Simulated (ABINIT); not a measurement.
# BN (R3m): G0W0 in ABINIT against the bands in the self-energy

Aim: move the bands in the self-energy of a G0W0 run on BN (R3m) over a wide range.

Calculated with ABINIT 10.8.3; LDA and many-body steps on it, plane waves.

## Step 1: Starting point

The structure is trigonal, space group R3m (No. 160). Conventional cell: a = 2.502 Å, b = 2.502 Å, c = 10.119 Å, α = 90.00°, β = 90.00°, γ = 120.00°. Nearest to B lie 3 N at 1.44 Å. N has 3 B at 1.44 Å nearest. Farther neighbours and most contacts between anions are not listed.

The cell and positions are those that the Materials Project relaxed with its own functionals (PBE, PBE+U or r2SCAN), kept fixed. This is not the form that BN usually takes at ambient conditions.

## Step 2: Screening, 6×6×6 mesh, 33 bands, screening to 176.9 eV

This step: ABINIT 10.8.3; RPA screening on LDA, plane waves, norm-conserving pseudopotentials.

The RPA dielectric matrix is built and inverted for each q.

File run.abi:

```
acell 3*1.0 Angstrom
rprim 
  1.251121783212 0.722335498301 3.372934403305
  -1.251121783212 0.722335498301 3.372934403305
  -0.000000000000 -1.444670996678 3.372934403289
ntypat 2
znucl 5 7
natom 2
typat 1 2
xred 
  0.999671200000 0.999671200000 0.999671200000
  0.332761800000 0.332761800000 0.332761800000
pp_dirpath "pseudos"
pseudos "B.upf, N.upf"
ecut 36
ngkpt 6 6 6
nshiftk 1
shiftk 0 0 0
kptopt 1
chksymbreak 0
istwfk *1
occopt 1
irdwfk 1
optdriver 3
nband 33
ecuteps 6.5
inclvkb 2
awtr 1
symchi 1
indata_prefix "in"
outdata_prefix "out"
tmpdata_prefix "tmp"
```

Started as:

```sh
OMP_NUM_THREADS=1 mpirun -n 4 abinit run.abi > log
```

What it wrote:

```text
.Version 10.8.3 of ABINIT. v10.8.2 released Aug 2026.

 Symmetries : space group R3 m (#160); Bravais hR (rhombohedral)
[... echo of the input left out ...]
== DATASET  1 ==================================================================
-   mpi_nproc: 4, omp_nthreads: 1 (-1 if OMP is not activated)

--- !DatasetInfo
iteration_state: {dtset: 1, }
dimensions: {natom: 2, nkpt: 32, mband: 33, nsppol: 1, nspinor: 1, nspden: 1, mpw: 1289, }
cutoff_energies: {ecut:  36.0, pawecutdg:  -1.0, }
electrons: {nelect:   8.00000000E+00, charge:   0.00000000E+00, occopt:   1.00000000E+00, tsmear:   1.00000000E-02, }

 SCREENING: Calculation of the susceptibility and dielectric matrices

 Based on a program developped by R.W. Godby, V. Olevano, G. Onida, and L. Reining.
 Incorporated in ABINIT by V. Olevano, G.-M. Rignanese, and M. Torrent.
.Using double precision arithmetic ; gwpc =  8

[... cell and pseudopotentials left out ...]
--------------------------------------------------------------------------------

 ==== K-mesh for the wavefunctions ====
 Number of points in the irreducible wedge :    32
[... list of points left out ...]
 Together with  6 symmetry operations and time-reversal symmetry
 yields   216 points in the full Brillouin Zone.

 ==== Q-mesh for the screening function ====
 Number of points in the irreducible wedge :    32
[... list of points left out ...]
 Together with  6 symmetry operations and time-reversal symmetry
 yields   216 points in the full Brillouin Zone.

 setmesh: FFT mesh size selected  =    27x   27x   27
          total number of points  =        19683

 vcoul_init : cutoff-mode = AUXILIARY_FUNCTION
 q-points for optical limit:   1
     1)      0.000010    0.000020    0.000030

- screening: taking advantage of time-reversal symmetry
- Maximum band index for partially occupied states nbvw = 4
- Remaining bands to be divided among processors   nbcw = 29
- Number of bands treated by each node ~7

 Number of electrons calculated from density =    8.0000; Expected =    8.0000
 average of density, n =  0.064818
 r_s =    1.5443
 omega_plasma =   24.5586 [eV]

 calculating chi0 at frequencies [eV] :
  1    0.000000E+00    0.000000E+00
  2    0.000000E+00    2.455859E+01

--------------------------------------------------------------------------------
  q-point number  1        q = ( 0.000000, 0.000000, 0.000000) [r.l.u.]
--------------------------------------------------------------------------------
[... chi0 elements left out ...]
 For q-point:  0.000010 0.000020 0.000030
  dielectric constant =   3.8563
  dielectric constant without local fields =   4.2253

  Average fulfillment of the sum rule on Im[epsilon] for q-point    1 :     63.22  [%]
[... wings left out ...]
  q-point number  2        q = ( 0.166667, 0.000000, 0.000000) [r.l.u.]
--------------------------------------------------------------------------------
[... chi0 elements left out ...]
  Average fulfillment of the sum rule on Im[epsilon] for q-point    2 :     86.41  [%]

 [... 30 further q-points ...]
```

It took 33 s on 4 MPI ranks of Arm Neoverse V2, shared host; peak memory 0.76 GiB.

This step gave:

```
ε∞ with local fields, on this mesh, along the program's q direction : 3.856
the same without local fields                                       : 4.225
plasma frequency                                                    : 24.56 eV
plane waves in the screening matrix                                 : 97
```

Local fields lower ε∞ by 9 %.

## Step 3: 12 bands

The self-energy is evaluated for the states that the input lists, and the levels follow from it, in one-shot runs by the linearised quasiparticle equation.

This step: G0W0 on LDA, plane waves, norm-conserving pseudopotentials.

run.abi: that of step 2 with these lines changed.

```diff
@@ -23,8 +23,19 @@
 irdwfk 1
-optdriver 3
-nband 33
+optdriver 4
+nband 12
+gwcalctyp 0
+ecutsigx 36
+symsigma 1
+nkptgw 3
+kptgw 
+  -0.3333333333 0.3333333333 0.0000000000
+  0.5000000000 0.5000000000 0.0000000000
+  0.0000000000 0.0000000000 0.0000000000
+bdgw 
+  3 6
+  3 6
+  3 7
 ecuteps 6.5
-inclvkb 2
-awtr 1
-symchi 1
+irdscr 1
+ppmodel 1
 indata_prefix "in"
```

What it wrote:

```text
.Version 10.8.3 of ABINIT. v10.8.2 released Aug 2026.

 Symmetries : space group R3 m (#160); Bravais hR (rhombohedral)
[... echo of the input left out ...]
== DATASET  1 ==================================================================
-   mpi_nproc: 4, omp_nthreads: 1 (-1 if OMP is not activated)

--- !DatasetInfo
iteration_state: {dtset: 1, }
dimensions: {natom: 2, nkpt: 32, mband: 12, nsppol: 1, nspinor: 1, nspden: 1, mpw: 1289, }
cutoff_energies: {ecut:  36.0, pawecutdg:  -1.0, }
electrons: {nelect:   8.00000000E+00, charge:   0.00000000E+00, occopt:   1.00000000E+00, tsmear:   1.00000000E-02, }

 SIGMA: Calculation of the GW corrections

 Based on a program developped by R.W. Godby, V. Olevano, G. Onida, and L. Reining.
 Incorporated in ABINIT by V. Olevano, G.-M. Rignanese, and M. Torrent.
.Using double precision arithmetic ; gwpc =  8

[... cell and pseudopotentials left out ...]
--------------------------------------------------------------------------------

 ==== K-mesh for the wavefunctions ====
 Number of points in the irreducible wedge :    32
[... list of points left out ...]
 Together with  6 symmetry operations and time-reversal symmetry
 yields   216 points in the full Brillouin Zone.

 ==== Q-mesh for screening function ====
 Number of points in the irreducible wedge :    32
[... list of points left out ...]
 Together with  6 symmetry operations and time-reversal symmetry
 yields   216 points in the full Brillouin Zone.

 vcoul_init : cutoff-mode = AUXILIARY_FUNCTION
 q-points for optical limit:   1
     1)      0.000010    0.000020    0.000030
 setmesh: FFT mesh size selected  =    40x   40x   40
          total number of points  =        64000

 Number of electrons calculated from density =    8.0000; Expected =    8.0000
 average of density, n =  0.064818
 r_s =    1.5443
 omega_plasma =   24.5586 [eV]

 === KS Band Gaps ===
  >>>> For spin  1
   Minimum direct gap =   4.5877 [eV], located at k-point      :  -0.3333  0.3333  0.0000
   Fundamental gap    =   4.1319 [eV], Top of valence bands at :  -0.3333  0.3333  0.0000
                                       Bottom of conduction at :   0.5000  0.5000  0.0000
 SIGMA fundamental parameters:
 PLASMON POLE MODEL  1
 number of plane-waves for SigmaX                 1259
 number of plane-waves for SigmaC and W             97
 number of plane-waves for wavefunctions          1259
 number of bands                                    12
 number of independent spin polarizations            1
 number of spinorial components                      1
 number of k-points in IBZ                          32
 number of q-points in IBZ                          32
 number of symmetry operations                       6
 number of k-points in BZ                          216
 number of q-points in BZ                          216
 number of frequencies for dSigma/dE                 9
 frequency step for dSigma/dE [eV]                0.25
 number of omega for Sigma on real axis              0
 max omega for Sigma on real axis  [eV]           0.00
 zcut for avoiding poles [eV]                     0.10

 EPSILON^-1 parameters (SCR file):
 dimension of the eps^-1 matrix on file             97
 dimension of the eps^-1 matrix used                97
 number of plane-waves for wavefunctions          1259
 number of bands                                    33
 number of q-points in IBZ                          32
 number of frequencies                               2
 number of real frequencies                          1
 number of imag frequencies                          1

 matrix elements of self-energy operator (all in [eV])

 Perturbative Calculation

--- !SelfEnergy_ee
iteration_state: {dtset: 1, }
kpoint     : [  -0.333,    0.333,    0.000, ]
spin       : 1
KS_gap     :    4.588
QP_gap     :    6.260
Delta_QP_KS:    1.672
data: !SigmaeeData |
     Band     E0 <VxcDFT>   SigX SigC(E0)      Z dSigC/dE  Sig(E)    E-E0       E
        3  -4.648 -15.963 -22.788   5.241   0.784  -0.275 -17.205  -1.242  -5.890
        4   2.395 -16.410 -19.886   3.405   0.808  -0.237 -16.468  -0.058   2.337
        5   6.983 -11.164  -5.695  -3.531   0.833  -0.201  -9.550   1.614   8.597
        6  14.468  -9.591  -3.736  -3.778   0.844  -0.185  -7.839   1.752  16.220

--- !SelfEnergy_ee
iteration_state: {dtset: 1, }
kpoint     : [   0.500,    0.500,    0.000, ]
spin       : 1
KS_gap     :    5.326
QP_gap     :    7.164
Delta_QP_KS:    1.838
data: !SigmaeeData |
     Band     E0 <VxcDFT>   SigX SigC(E0)      Z dSigC/dE  Sig(E)    E-E0       E
        3  -1.762 -17.243 -22.808   4.806   0.800  -0.250 -17.850  -0.607  -2.369
        4   1.201 -15.176 -19.036   3.467   0.808  -0.238 -15.494  -0.318   0.883
[...]
--- !SelfEnergy_ee
iteration_state: {dtset: 1, }
kpoint     : [   0.000,    0.000,    0.000, ]
spin       : 1
KS_gap     :    6.183
QP_gap     :    7.574
Delta_QP_KS:    1.391
data: !SigmaeeData |
     Band     E0 <VxcDFT>   SigX SigC(E0)      Z dSigC/dE  Sig(E)    E-E0       E
[...]
5   7.279  -8.999  -4.376  -3.358   0.854  -0.170  -7.918   1.082   8.360
        6  14.067 -14.384  -7.395  -3.560   0.839  -0.191 -11.506   2.878  16.945
        7  14.067 -14.384  -7.395  -3.560   0.839  -0.191 -11.506   2.878  16.945

== END DATASET(S) ==============================================================
================================================================================

 -outvars: echo values of variables after computation  --------
           etotal      0.0000000000E+00
            nband          12
             nkpt          32
          spgroup         160
 [... the other variables as echoed above ...]

 Calculation completed.
```

It took 4.2 s on 4 MPI ranks; peak memory 0.47 GiB; 16 s of CPU time.

This step gave:

```
G0W0 gap on the points computed              : 5.710 eV
starting gap on the mesh                     : 4.132 eV
k of the valence top                         : -0.3333, 0.3333, 0
k of the conduction bottom                   : 0.5, 0.5, 0
Z at the valence top                         : 0.808
Z at the conduction bottom                   : 0.84
least direct G0W0 gap on the computed points : 6.26 eV
```

The gap on the mesh goes from 4.13 eV to 5.71 eV, a correction of +1.58 eV.

## Step 4: 21 bands

run.abi: that of step 3 with these lines changed.

```diff
@@ -24,3 +24,3 @@
 optdriver 4
-nband 12
+nband 21
 gwcalctyp 0
```

What it wrote:

```text
.Version 10.8.3 of ABINIT. v10.8.2 released Aug 2026.

 Symmetries : space group R3 m (#160); Bravais hR (rhombohedral)
[... echo of the input left out ...]
== DATASET  1 ==================================================================
-   mpi_nproc: 4, omp_nthreads: 1 (-1 if OMP is not activated)

--- !DatasetInfo
iteration_state: {dtset: 1, }
dimensions: {natom: 2, nkpt: 32, mband: 21, nsppol: 1, nspinor: 1, nspden: 1, mpw: 1289, }
cutoff_energies: {ecut:  36.0, pawecutdg:  -1.0, }
electrons: {nelect:   8.00000000E+00, charge:   0.00000000E+00, occopt:   1.00000000E+00, tsmear:   1.00000000E-02, }

 SIGMA: Calculation of the GW corrections

 Based on a program developped by R.W. Godby, V. Olevano, G. Onida, and L. Reining.
 Incorporated in ABINIT by V. Olevano, G.-M. Rignanese, and M. Torrent.
.Using double precision arithmetic ; gwpc =  8

[... cell and pseudopotentials left out ...]
--------------------------------------------------------------------------------

 ==== K-mesh for the wavefunctions ====
 Number of points in the irreducible wedge :    32
[... list of points left out ...]
 Together with  6 symmetry operations and time-reversal symmetry
 yields   216 points in the full Brillouin Zone.

 ==== Q-mesh for screening function ====
 Number of points in the irreducible wedge :    32
[... list of points left out ...]
 Together with  6 symmetry operations and time-reversal symmetry
 yields   216 points in the full Brillouin Zone.

 vcoul_init : cutoff-mode = AUXILIARY_FUNCTION
 q-points for optical limit:   1
     1)      0.000010    0.000020    0.000030
 setmesh: FFT mesh size selected  =    40x   40x   40
          total number of points  =        64000

 Number of electrons calculated from density =    8.0000; Expected =    8.0000
[...]
number of plane-waves for wavefunctions          1259
 number of bands                                    33
 number of q-points in IBZ                          32
 number of frequencies                               2
 number of real frequencies                          1
 number of imag frequencies                          1

 matrix elements of self-energy operator (all in [eV])

 Perturbative Calculation

--- !SelfEnergy_ee
iteration_state: {dtset: 1, }
kpoint     : [  -0.333,    0.333,    0.000, ]
spin       : 1
KS_gap     :    4.588
QP_gap     :    6.252
Delta_QP_KS:    1.664
data: !SigmaeeData |
     Band     E0 <VxcDFT>   SigX SigC(E0)      Z dSigC/dE  Sig(E)    E-E0       E
        3  -4.648 -15.963 -22.788   4.902   0.782  -0.279 -17.466  -1.503  -6.151
        4   2.395 -16.410 -19.886   2.965   0.804  -0.243 -16.821  -0.411   1.984
        5   6.983 -11.164  -5.695  -3.956   0.828  -0.208  -9.911   1.253   8.236
[...]
--- !SelfEnergy_ee
iteration_state: {dtset: 1, }
kpoint     : [   0.500,    0.500,    0.000, ]
spin       : 1
KS_gap     :    5.326
QP_gap     :    7.146
Delta_QP_KS:    1.821
data: !SigmaeeData |
     Band     E0 <VxcDFT>   SigX SigC(E0)      Z dSigC/dE  Sig(E)    E-E0       E
[...]
--- !SelfEnergy_ee
iteration_state: {dtset: 1, }
kpoint     : [   0.000,    0.000,    0.000, ]
spin       : 1
KS_gap     :    6.183
QP_gap     :    7.743
Delta_QP_KS:    1.560
data: !SigmaeeData |
     Band     E0 <VxcDFT>   SigX SigC(E0)      Z dSigC/dE  Sig(E)    E-E0       E
[...]
6  14.067 -14.384  -7.395  -4.210   0.831  -0.203 -12.074   2.310  16.377
        7  14.067 -14.384  -7.395  -4.210   0.831  -0.203 -12.074   2.310  16.377

== END DATASET(S) ==============================================================
================================================================================

 -outvars: echo values of variables after computation  --------
           etotal      0.0000000000E+00
            nband          21
             nkpt          32
          spgroup         160
 [... the other variables as echoed above ...]

 Calculation completed.
```

The job ended after 5.6 s (4 MPI ranks; peak memory 0.48 GiB).

Numbers from this step:

| Quantity | Value |
| --- | --- |
| G0W0 gap on the points computed | 5.732 eV |
| starting gap on the mesh | 4.132 eV |
| k of the valence top | -0.3333, 0.3333, 0 |
| k of the conduction bottom | 0.5, 0.5, 0 |
| Z at the valence top | 0.804 |
| Z at the conduction bottom | 0.836 |
| least direct G0W0 gap on the computed points | 6.252 eV |

Against the run before, the gap moves by +0.022 eV.

## Step 5: 33 bands

run.abi: that of step 4 with these lines changed.

```diff
@@ -24,3 +24,3 @@
 optdriver 4
-nband 21
+nband 33
 gwcalctyp 0
```

What it wrote:

```text
.Version 10.8.3 of ABINIT. v10.8.2 released Aug 2026.

 Symmetries : space group R3 m (#160); Bravais hR (rhombohedral)
[... echo of the input left out ...]
== DATASET  1 ==================================================================
-   mpi_nproc: 4, omp_nthreads: 1 (-1 if OMP is not activated)

--- !DatasetInfo
iteration_state: {dtset: 1, }
dimensions: {natom: 2, nkpt: 32, mband: 33, nsppol: 1, nspinor: 1, nspden: 1, mpw: 1289, }
cutoff_energies: {ecut:  36.0, pawecutdg:  -1.0, }
[...]
Band     E0 <VxcDFT>   SigX SigC(E0)      Z dSigC/dE  Sig(E)    E-E0       E
[...]
6  14.067 -14.384  -7.395  -4.536   0.828  -0.207 -12.352   2.032  16.098
        7  14.067 -14.384  -7.395  -4.536   0.828  -0.207 -12.352   2.032  16.098

== END DATASET(S) ==============================================================
================================================================================

 -outvars: echo values of variables after computation  --------
           etotal      0.0000000000E+00
            nband          33
             nkpt          32
          spgroup         160
 [... the other variables as echoed above ...]

 Calculation completed.
```

It took 7.1 s on 4 MPI ranks; peak memory 0.72 GiB.

This step gave:

| Item | Value |
| --- | --- |
| G0W0 gap on the points computed | 5.771 eV |
| starting gap on the mesh | 4.132 eV |
| k of the valence top | -0.3333, 0.3333, 0 |
| k of the conduction bottom | 0.5, 0.5, 0 |
| least direct G0W0 gap on the computed points | 6.276 eV |

Against the run before, the gap moves by +0.039 eV.

## Step 6: The runs together

Times are wall times on 4 MPI ranks of Arm Neoverse V2, shared host, good to a factor of about two. A run's time includes the screening step that it read.

| run | mesh | bands | screening cutoff (eV) | DFT gap (eV) | gap on the mesh (eV) | direct (eV) | ε∞ used | time |
| --- | --- | --- | --- | --- | --- | --- | --- | --- |
| 12 bands | 6×6×6 | 12 | 176.9 | 4.132 | 5.710 | 6.260 | 3.86 | 38 s |
| 21 bands | 6×6×6 | 21 | 176.9 | 4.132 | 5.732 | 6.252 | 3.86 | 39 s |
| 33 bands | 6×6×6 | 33 | 176.9 | 4.132 | 5.771 | 6.276 | 3.86 | 41 s |

## Step 7: Results

```yaml
12_bands: 5.710 eV
21_bands: 5.732 eV
33_bands: 5.771 eV
known_limits: not at the basis limit
```

In words: The setting moved: bands in the self-energy. From 12 bands to 33 bands the gap moves by +0.06 eV. The last step still moves it by +0.039 eV. Bands and screening cutoff are coupled, so a series along one setting does not show full convergence. Bands and cutoff are finite, so the gap is not at the basis limit. The miss can reach some tenths of an eV and take either sign; the mesh is an error of its own. In the G0W0 runs levels were corrected at 3 k points alone, so a gap called «on the mesh» is the least over those, and an edge elsewhere would be missed. A denser mesh or path gives a starting gap of 4.08 eV: the GW mesh misses a band edge, so its gaps are not the fundamental one.

[Paths, hosts, dates, memory and timing lines, banners, echoed tables and standing remarks are left out of the program output.]

[Logs are printed without paths, hosts, clocks, repeated set-up lines and the standing remarks that a program may print on its own settings, such as how far it seeks lower states.]

[Runs of the session that timed out or met a known fault of the program may be left out.]

[Hosts, paths, dates, database ids (printed as entryN), source tags and the programs' standing remarks are cut or masked in the printed files.]

[G0W0 gaps are taken among the corrected bands and points alone; a level outside them can change the order at an edge.]

[Where the unnamed code stands beside ABINIT at settings called matched, ABINIT's density can come from a denser mesh and the files from another edition; pairs whose starting gaps differed by over 0.03 eV were left out, so agreement reads better than it is.]
